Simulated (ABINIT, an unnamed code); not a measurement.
# A GW chain in ABINIT: KH2N (P2_1/m), part 2 of 3

Aim: the G0W0 gap of KH2N (P2_1/m) on LDA, step by step.

ABINIT 10.8.3; LDA and many-body steps on it, plane waves. Known limits of the many-body steps: not at the basis limit; coarse k mesh.

So far. Step 2 (Ground state): The gap is direct, at Γ.

**3. Bands along the symmetry lines**

Level of this step: DFT, LDA, plane waves, norm-conserving pseudopotentials (ABINIT).

The cheap functional maps the bands first; the places of the edges decide which points the dearer methods must see.

The input, run.abi:

```
acell 3*1.0 Angstrom
rprim 
  4.586000000000 -0.000000000000 -0.000000000000
  -0.000000000000 3.904000000000 0.000000000000
  -0.628873337400 0.000000000000 6.191142651000
ntypat 3
znucl 19 1 7
natom 8
typat 1 1 2 2 2 2 3 3
xred 
  0.228000000000 0.250000000000 0.295000000000
  0.772000000000 0.750000000000 0.705000000000
  0.290000000000 0.040000000000 0.880000000000
  0.710000000000 0.540000000000 0.120000000000
  0.710000000000 0.960000000000 0.120000000000
  0.290000000000 0.460000000000 0.880000000000
  0.289000000000 0.250000000000 0.778000000000
  0.711000000000 0.750000000000 0.222000000000
pp_dirpath "pseudos"
pseudos "K.upf, H.upf, N.upf"
ecut 36
iscf -2
irdden 1
kptopt 0
nkpt 41
kpt 
  0.00000000 0.00000000 0.00000000
  0.00000000 0.12500000 0.00000000
  0.00000000 0.25000000 0.00000000
  0.00000000 0.37500000 0.00000000
  0.00000000 0.50000000 0.00000000
  0.00000000 0.50000000 0.12500000
  0.00000000 0.50000000 0.25000000
  0.00000000 0.50000000 0.37500000
  0.00000000 0.50000000 0.50000000
  0.00000000 0.37500000 0.50000000
  0.00000000 0.25000000 0.50000000
  0.00000000 0.12500000 0.50000000
  0.00000000 0.00000000 0.50000000
  0.00000000 0.00000000 0.37500000
  0.00000000 0.00000000 0.25000000
  0.00000000 0.00000000 0.12500000
  0.00000000 0.00000000 0.00000000
  -0.12500000 0.00000000 0.12500000
  -0.25000000 0.00000000 0.25000000
  -0.37500000 0.00000000 0.37500000
  -0.50000000 0.00000000 0.50000000
  -0.50000000 0.12500000 0.50000000
  -0.50000000 0.25000000 0.50000000
  -0.50000000 0.37500000 0.50000000
  -0.50000000 0.50000000 0.50000000
  -0.37500000 0.50000000 0.37500000
  -0.25000000 0.50000000 0.25000000
  -0.12500000 0.50000000 0.12500000
  0.00000000 0.50000000 0.00000000
  -0.12500000 0.50000000 0.00000000
  -0.25000000 0.50000000 0.00000000
  -0.37500000 0.50000000 0.00000000
  -0.50000000 0.50000000 0.00000000
  -0.50000000 0.37500000 0.00000000
  -0.50000000 0.25000000 0.00000000
  -0.50000000 0.12500000 0.00000000
  -0.50000000 0.00000000 0.00000000
  -0.37500000 0.00000000 0.00000000
  -0.25000000 0.00000000 0.00000000
  -0.12500000 0.00000000 0.00000000
  0.00000000 0.00000000 0.00000000
istwfk *1
nband 23
nbdbuf 2
tolwfr 1e-08
nstep 40
prtwf 0
prtvol 0
indata_prefix "in"
outdata_prefix "out"
tmpdata_prefix "tmp"
```

Launch:

```sh
$ OMP_NUM_THREADS=1 mpirun -n 4 abinit run.abi > log
```

Numbers of over 12 decimals in the logs are rounded to 6 here.

What it wrote:

```text
.Version 10.8.3 of ABINIT. v10.8.2 released Aug 2026.

 Symmetries : space group P2_1/m (# 11); Bravais mP (primitive monocl.)
[... echo of the input left out ...]
== DATASET  1 ==================================================================
-   mpi_nproc: 4, omp_nthreads: 1 (-1 if OMP is not activated)

--- !DatasetInfo
iteration_state: {dtset: 1, }
dimensions: {natom: 8, nkpt: 41, mband: 23, nsppol: 1, nspinor: 1, nspden: 1, mpw: 7764, }
cutoff_energies: {ecut:  36.0, pawecutdg:  -1.0, }
electrons: {nelect:   3.20000000E+01, charge:   0.00000000E+00, occopt:   1.00000000E+00, tsmear:   1.00000000E-02, }

 Real(R)+Recip(G) space primitive vectors, cartesian coordinates (Bohr,Bohr^-1):
 R(1)=  8.6662840  0.0000000  0.0000000  G(1)=  0.1153897  0.0000000  0.0117209
 R(2)=  0.0000000  7.3774908  0.0000000  G(2)=  0.0000000  0.1355474  0.0000000
 R(3)= -1.1883984  0.0000000 11.6995640  G(3)=  0.0000000  0.0000000  0.0854733
 Unit cell volume ucvol=  7.4801666E+02 bohr^3
 Angles (23,13,12)=  9.00000000E+01  9.58000000E+01  9.00000000E+01 degrees

 getcut: wavevector=  0.0000  0.0000  0.0000  ngfft=  48  40  64
         ecut(hartree)=     36.000   => boxcut(ratio)=   2.00740

--- Pseudopotential description ------------------------------------------------
- K Generated using ONCVPSP code by D. R. Hamann
- 19.00000   9.00000  180309                  znucl, zion, pspdat
12 -1012 2 -1 2170                            pspcod,pspxc,lmax,lloc,mmax
     nproj     2     2     2
  pspatm : epsatm=    8.21740868
         --- l  ekb(1:nproj) -->
             0   10.940065    0.829722
             1    4.437415    0.568178
             2   -3.386874   -1.066382
 pspatm: atomic psp has been read  and splines computed

- H Generated using ONCVPSP code by D. R. Hamann
-  1.00000   1.00000  180309                  znucl, zion, pspdat
12 -1012 1 -1 1180                            pspcod,pspxc,lmax,lloc,mmax
     nproj     2     1     0
  pspatm : epsatm=    0.35439867
         --- l  ekb(1:nproj) -->
[...]
1   -0.275071
 pspatm: atomic psp has been read  and splines computed

- N Generated using ONCVPSP code by D. R. Hamann
-  7.00000   5.00000  180309                  znucl, zion, pspdat
12 -1012 1 -1 1058                            pspcod,pspxc,lmax,lloc,mmax
     nproj     2     2     0
  pspatm : epsatm=    5.30777321
         --- l  ekb(1:nproj) -->
[...]
pspatm: atomic psp has been read  and splines computed

--------------------------------------------------------------------------------

================================================================================
 prteigrs : about to open file out_EIG
 Non-SCF case, kpt    1 (  0.00000  0.00000  0.00000), residuals and eigenvalues=
  7.18E-09  6.42E-09  9.89E-09  8.36E-09  2.44E-09  2.32E-09  4.66E-09  6.11E-09
[...]
2.6041E-01  2.7221E-01  2.7592E-01  2.9949E-01  3.0320E-01

--- !ResultsGS
iteration_state: {dtset: 1, }
comment   : Summary of ground state results
lattice_vectors:
- [  8.6662840,  -0.0000000,  -0.0000000, ]
- [ -0.0000000,   7.3774908,   0.0000000, ]
- [ -1.1883984,   0.0000000,  11.6995640, ]
lattice_lengths: [   8.66628,    7.37749,   11.75977, ]
lattice_angles: [ 90.000,  95.800,  90.000, ] # degrees, (23, 13, 12)
lattice_volume:   7.4801666E+02
convergence: {deltae:  0.000E+00, res2:  0.000E+00, residm:  9.993E-09, diffor:  0.000E+00, }
etotal    :  -8.29699104E+01
entropy   :   0.00000000E+00
fermie    :   5.33901398E-02
cartesian_stress_tensor: null
pressure_GPa: null
xred      :
- [  2.2800E-01,   2.5000E-01,   2.9500E-01,  K]
- [  7.7200E-01,   7.5000E-01,   7.0500E-01,  K]
- [  2.9000E-01,   4.0000E-02,   8.8000E-01,  H]
- [  7.1000E-01,   5.4000E-01,   1.2000E-01,  H]
- [  7.1000E-01,   9.6000E-01,   1.2000E-01,  H]
- [  2.9000E-01,   4.6000E-01,   8.8000E-01,  H]
- [  2.8900E-01,   2.5000E-01,   7.7800E-01,  N]
- [  7.1100E-01,   7.5000E-01,   2.2200E-01,  N]
cartesian_forces: null
force_length_stats: {min: null, max: null, mean: null, }

 Integrated electronic density in atomic spheres:
 ------------------------------------------------
 Atom  Sphere_radius  Integrated_density
[...]
================================================================================

 ----iterations are completed or convergence reached----

 Mean square residual over all n,k,spin=   63.371E-10; max=  99.926E-10
 reduced coordinates (array xred) for    8 atoms
[...]
0.289000000000      0.250000000000      0.778000000000
       0.711000000000      0.750000000000      0.222000000000

 cartesian coordinates (angstrom) at end:
    1      0.860090     0.976000     1.826387
    2      3.097036     2.928000     4.364756
    3      0.776531     0.156160     5.448206
[...]
7      0.836091     0.976000     4.816709
    8      3.121036     2.928000     1.374434
 length scales=  1.889726125908  1.889726125908  1.889726125908 bohr
              =  1.000000000000  1.000000000000  1.000000000000 angstroms
 prteigrs : about to open file out_EIG
 Eigenvalues (hartree) for nkpt=  41  k points:
 kpt#   1, nband= 23, wtk=  1.00000, kpt=  0.0000  0.0000  0.0000 (reduced coord)
[...]
kpt#   2, nband= 23, wtk=  1.00000, kpt=  0.0000  0.1250  0.0000 (reduced coord)
[...]
kpt#   3, nband= 23, wtk=  1.00000, kpt=  0.0000  0.2500  0.0000 (reduced coord)
[...]
kpt#  40, nband= 23, wtk=  1.00000, kpt= -0.1250  0.0000  0.0000 (reduced coord)
[...]
0.12823    0.19431    0.25131    0.27281    0.28357    0.30390    0.30497
 kpt#  41, nband= 23, wtk=  1.00000, kpt=  0.0000  0.0000  0.0000 (reduced coord)
  -1.01718   -1.01593   -0.48839   -0.47501   -0.42215   -0.41964   -0.41614   -0.41523
  -0.41469   -0.41147   -0.15319   -0.13968   -0.04304   -0.01827    0.03728    0.05339
   0.11658    0.18984    0.26041    0.27221    0.27592    0.29949    0.30320

== END DATASET(S) ==============================================================
================================================================================

 -outvars: echo values of variables after computation  --------
            nband          23
             nkpt          41
          spgroup          11
 [... the other variables as echoed above ...]

 Calculation completed.
```

Numbers from this step:

* gap: 1.719 eV
* k of the valence top: 0, 0, 0
* k of the conduction bottom: 0, 0, 0
* least direct gap: 1.719 eV

The gap is 1.719 eV, as in the run before at this level.

Electronic bands along the path, in eV, zero at the top of the highest filled band:

| point | band 13 | band 14 | band 15 | band 16 | band 17 | band 18 | band 19 | band 20 |
| --- | --- | --- | --- | --- | --- | --- | --- | --- |
| Γ | -2.62 | -1.95 | -0.44 | 0.00 | 1.72 | 3.71 | 5.63 | 5.95 |
| halfway | -2.40 | -1.90 | -0.47 | -0.17 | 2.75 | 4.73 | 5.25 | 5.34 |
| Z | -2.00 | -2.00 | -0.43 | -0.43 | 4.40 | 4.40 | 4.92 | 4.92 |
| halfway | -2.09 | -2.09 | -0.44 | -0.44 | 4.49 | 4.49 | 5.03 | 5.03 |
| D | -2.19 | -2.19 | -0.45 | -0.45 | 4.60 | 4.60 | 5.11 | 5.11 |
| halfway | -2.45 | -2.30 | -0.49 | -0.19 | 3.61 | 4.45 | 5.05 | 5.24 |
| B | -2.67 | -2.46 | -0.45 | -0.04 | 2.83 | 3.74 | 4.68 | 4.68 |
| halfway | -2.66 | -2.20 | -0.45 | -0.02 | 2.18 | 3.84 | 4.90 | 5.40 |
| Γ | -2.62 | -1.95 | -0.44 | 0.00 | 1.72 | 3.71 | 5.63 | 5.95 |
| halfway | -2.66 | -2.27 | -0.66 | -0.45 | 2.88 | 4.09 | 4.93 | 5.62 |
| A | -2.69 | -2.55 | -0.86 | -0.68 | 4.03 | 4.07 | 5.31 | 5.40 |
| halfway | -2.46 | -2.37 | -0.66 | -0.56 | 4.66 | 4.75 | 5.31 | 5.43 |
| E | -2.23 | -2.23 | -0.44 | -0.44 | 5.22 | 5.22 | 5.29 | 5.29 |
| halfway | -2.11 | -2.11 | -0.44 | -0.44 | 4.53 | 4.53 | 5.27 | 5.27 |
| Z | -2.00 | -2.00 | -0.43 | -0.43 | 4.40 | 4.40 | 4.92 | 4.92 |
| halfway | -2.01 | -2.01 | -0.42 | -0.42 | 4.22 | 4.22 | 5.09 | 5.09 |
| C2 | -2.01 | -2.01 | -0.41 | -0.41 | 4.06 | 4.06 | 5.54 | 5.54 |
| halfway | -2.23 | -2.03 | -0.70 | -0.67 | 4.26 | 4.53 | 4.92 | 5.00 |
| Y2 | -2.42 | -2.13 | -0.98 | -0.96 | 3.93 | 3.93 | 5.33 | 5.42 |
| halfway | -2.53 | -2.04 | -0.69 | -0.61 | 2.69 | 4.09 | 5.17 | 5.82 |
| Γ | -2.62 | -1.95 | -0.44 | 0.00 | 1.72 | 3.71 | 5.63 | 5.95 |

**4. Empty states on the mesh, 4×4×2 mesh, 293 bands**

The sums over transitions need many empty states on a uniform mesh; this step solves for them.

The input, run.abi:

```
acell 3*1.0 Angstrom
rprim 
  4.586000000000 -0.000000000000 -0.000000000000
  -0.000000000000 3.904000000000 0.000000000000
  -0.628873337400 0.000000000000 6.191142651000
ntypat 3
znucl 19 1 7
natom 8
typat 1 1 2 2 2 2 3 3
xred 
  0.228000000000 0.250000000000 0.295000000000
  0.772000000000 0.750000000000 0.705000000000
  0.290000000000 0.040000000000 0.880000000000
  0.710000000000 0.540000000000 0.120000000000
  0.710000000000 0.960000000000 0.120000000000
  0.290000000000 0.460000000000 0.880000000000
  0.289000000000 0.250000000000 0.778000000000
  0.711000000000 0.750000000000 0.222000000000
pp_dirpath "pseudos"
pseudos "K.upf, H.upf, N.upf"
ecut 36
ngkpt 4 4 2
nshiftk 1
shiftk 0 0 0
kptopt 1
chksymbreak 0
iscf -2
irdden 1
istwfk *1
nband 293
nbdbuf 26
tolwfr 1e-09
nstep 60
prtvol 0
indata_prefix "in"
outdata_prefix "out"
tmpdata_prefix "tmp"
```

What it wrote:

```text
.Version 10.8.3 of ABINIT. v10.8.2 released Aug 2026.

 Symmetries : space group P2_1/m (# 11); Bravais mP (primitive monocl.)
[... echo of the input left out ...]
== DATASET  1 ==================================================================
-   mpi_nproc: 4, omp_nthreads: 1 (-1 if OMP is not activated)

--- !DatasetInfo
iteration_state: {dtset: 1, }
dimensions: {natom: 8, nkpt: 18, mband: 293, nsppol: 1, nspinor: 1, nspden: 1, mpw: 7764, }
cutoff_energies: {ecut:  36.0, pawecutdg:  -1.0, }
electrons: {nelect:   3.20000000E+01, charge:   0.00000000E+00, occopt:   1.00000000E+00, tsmear:   1.00000000E-02, }

 Real(R)+Recip(G) space primitive vectors, cartesian coordinates (Bohr,Bohr^-1):
 R(1)=  8.6662840  0.0000000  0.0000000  G(1)=  0.1153897  0.0000000  0.0117209
 R(2)=  0.0000000  7.3774908  0.0000000  G(2)=  0.0000000  0.1355474  0.0000000
 R(3)= -1.1883984  0.0000000 11.6995640  G(3)=  0.0000000  0.0000000  0.0854733
 Unit cell volume ucvol=  7.4801666E+02 bohr^3
 Angles (23,13,12)=  9.00000000E+01  9.58000000E+01  9.00000000E+01 degrees

 getcut: wavevector=  0.0000  0.0000  0.0000  ngfft=  48  40  64
         ecut(hartree)=     36.000   => boxcut(ratio)=   2.00740

--- Pseudopotential description ------------------------------------------------
- K Generated using ONCVPSP code by D. R. Hamann
- 19.00000   9.00000  180309                  znucl, zion, pspdat
12 -1012 2 -1 2170                            pspcod,pspxc,lmax,lloc,mmax
     nproj     2     2     2
  pspatm : epsatm=    8.21740868
         --- l  ekb(1:nproj) -->
             0   10.940065    0.829722
             1    4.437415    0.568178
             2   -3.386874   -1.066382
 pspatm: atomic psp has been read  and splines computed

- H Generated using ONCVPSP code by D. R. Hamann
-  1.00000   1.00000  180309                  znucl, zion, pspdat
12 -1012 1 -1 1180                            pspcod,pspxc,lmax,lloc,mmax
     nproj     2     1     0
  pspatm : epsatm=    0.35439867
         --- l  ekb(1:nproj) -->
[...]
1   -0.275071
 pspatm: atomic psp has been read  and splines computed

- N Generated using ONCVPSP code by D. R. Hamann
-  7.00000   5.00000  180309                  znucl, zion, pspdat
12 -1012 1 -1 1058                            pspcod,pspxc,lmax,lloc,mmax
     nproj     2     2     0
  pspatm : epsatm=    5.30777321
         --- l  ekb(1:nproj) -->
[...]
pspatm: atomic psp has been read  and splines computed

--------------------------------------------------------------------------------

================================================================================
 prteigrs : about to open file out_EIG
 Non-SCF case, kpt    1 (  0.00000  0.00000  0.00000), residuals and eigenvalues=
  3.43E-10  3.80E-10  3.05E-10  2.53E-10  4.21E-10  4.86E-10  4.23E-10  5.79E-10
[...]
2.96E-04  7.27E-05  1.06E-04  4.96E-05  4.04E-04
 -1.0172E+00 -1.0159E+00 -4.8839E-01 -4.7501E-01 -4.2215E-01 -4.1964E-01
 -4.1614E-01 -4.1523E-01 -4.1469E-01 -4.1147E-01 -1.5319E-01 -1.3968E-01
 -4.3040E-02 -1.8270E-02  3.7276E-02  5.3390E-02  1.1658E-01  1.8984E-01
[...]
3.6008E+00  3.6300E+00  3.6368E+00  3.6393E+00  3.6452E+00  3.6487E+00
  3.6506E+00  3.6590E+00  3.6659E+00  3.6680E+00  3.6740E+00  3.6891E+00
  3.7106E+00  3.7131E+00  3.7159E+00  3.7268E+00  3.7352E+00
 prteigrs : prtvol=0 or 1, do not print more k-points.

--- !ResultsGS
iteration_state: {dtset: 1, }
comment   : Summary of ground state results
lattice_vectors:
- [  8.6662840,  -0.0000000,  -0.0000000, ]
- [ -0.0000000,   7.3774908,   0.0000000, ]
- [ -1.1883984,   0.0000000,  11.6995640, ]
lattice_lengths: [   8.66628,    7.37749,   11.75977, ]
lattice_angles: [ 90.000,  95.800,  90.000, ] # degrees, (23, 13, 12)
lattice_volume:   7.4801666E+02
convergence: {deltae:  0.000E+00, res2:  0.000E+00, residm:  9.937E-10, diffor:  0.000E+00, }
etotal    :  -8.29699104E+01
entropy   :   0.00000000E+00
fermie    :   5.33901398E-02
cartesian_stress_tensor: null
pressure_GPa: null
xred      :
- [  2.2800E-01,   2.5000E-01,   2.9500E-01,  K]
- [  7.7200E-01,   7.5000E-01,   7.0500E-01,  K]
- [  2.9000E-01,   4.0000E-02,   8.8000E-01,  H]
- [  7.1000E-01,   5.4000E-01,   1.2000E-01,  H]
- [  7.1000E-01,   9.6000E-01,   1.2000E-01,  H]
- [  2.9000E-01,   4.6000E-01,   8.8000E-01,  H]
- [  2.8900E-01,   2.5000E-01,   7.7800E-01,  N]
- [  7.1100E-01,   7.5000E-01,   2.2200E-01,  N]
cartesian_forces: null
force_length_stats: {min: null, max: null, mean: null, }

 Integrated electronic density in atomic spheres:
 ------------------------------------------------
 Atom  Sphere_radius  Integrated_density
[...]
================================================================================

 ----iterations are completed or convergence reached----

 Mean square residual over all n,k,spin=   44.013E-11; max=  99.372E-11
 reduced coordinates (array xred) for    8 atoms
[...]
0.289000000000      0.250000000000      0.778000000000
       0.711000000000      0.750000000000      0.222000000000

 cartesian coordinates (angstrom) at end:
    1      0.860090     0.976000     1.826387
    2      3.097036     2.928000     4.364756
    3      0.776531     0.156160     5.448206
[...]
7      0.836091     0.976000     4.816709
    8      3.121036     2.928000     1.374434
 length scales=  1.889726125908  1.889726125908  1.889726125908 bohr
              =  1.000000000000  1.000000000000  1.000000000000 angstroms
 prteigrs : about to open file out_EIG
 Eigenvalues (hartree) for nkpt=  18  k points:
 kpt#   1, nband=293, wtk=  0.03125, kpt=  0.0000  0.0000  0.0000 (reduced coord)
[...]
3.57769    3.58257    3.59403    3.59477    3.60080    3.62997    3.63683    3.63934
   3.64525    3.64867    3.65065    3.65897    3.66591    3.66799    3.67405    3.68906
   3.71061    3.71310    3.71586    3.72677    3.73516
 prteigrs : prtvol=0 or 1, do not print more k-points.

== END DATASET(S) ==============================================================
================================================================================

 -outvars: echo values of variables after computation  --------
            nband         293
             nkpt          18
          spgroup          11
 [... the other variables as echoed above ...]

 Calculation completed.
```

Numbers from this step:

| Property | Result |
| --- | --- |
| gap | 1.719 eV |
| k of the valence top | 0, 0, 0 |
| k of the conduction bottom | 0, 0, 0 |
| least direct gap | 1.719 eV |
| k points computed | 18 |
| lowest point of the top converged band, above the valence top | 92.5163 eV |

On this mesh the gap is 1.719 eV.

[end of part 2 of 3]

[Paths, hosts, dates, memory and timing lines, banners, echoed tables and standing remarks are left out of the program output.]

[Logs are printed without paths, hosts, clocks, repeated set-up lines and the standing remarks that a program may print on its own settings, such as how far it seeks lower states.]

[Runs of the session that timed out or met a known fault of the program may be left out.]

[Hosts, paths, dates, database ids (printed as entryN), source tags and the programs' standing remarks are cut or masked in the printed files.]

[G0W0 gaps are taken among the corrected bands and points alone; a level outside them can change the order at an edge.]

[Where the unnamed code stands beside ABINIT at settings called matched, ABINIT's density can come from a denser mesh and the files from another edition; pairs whose starting gaps differed by over 0.03 eV were left out, so agreement reads better than it is.]
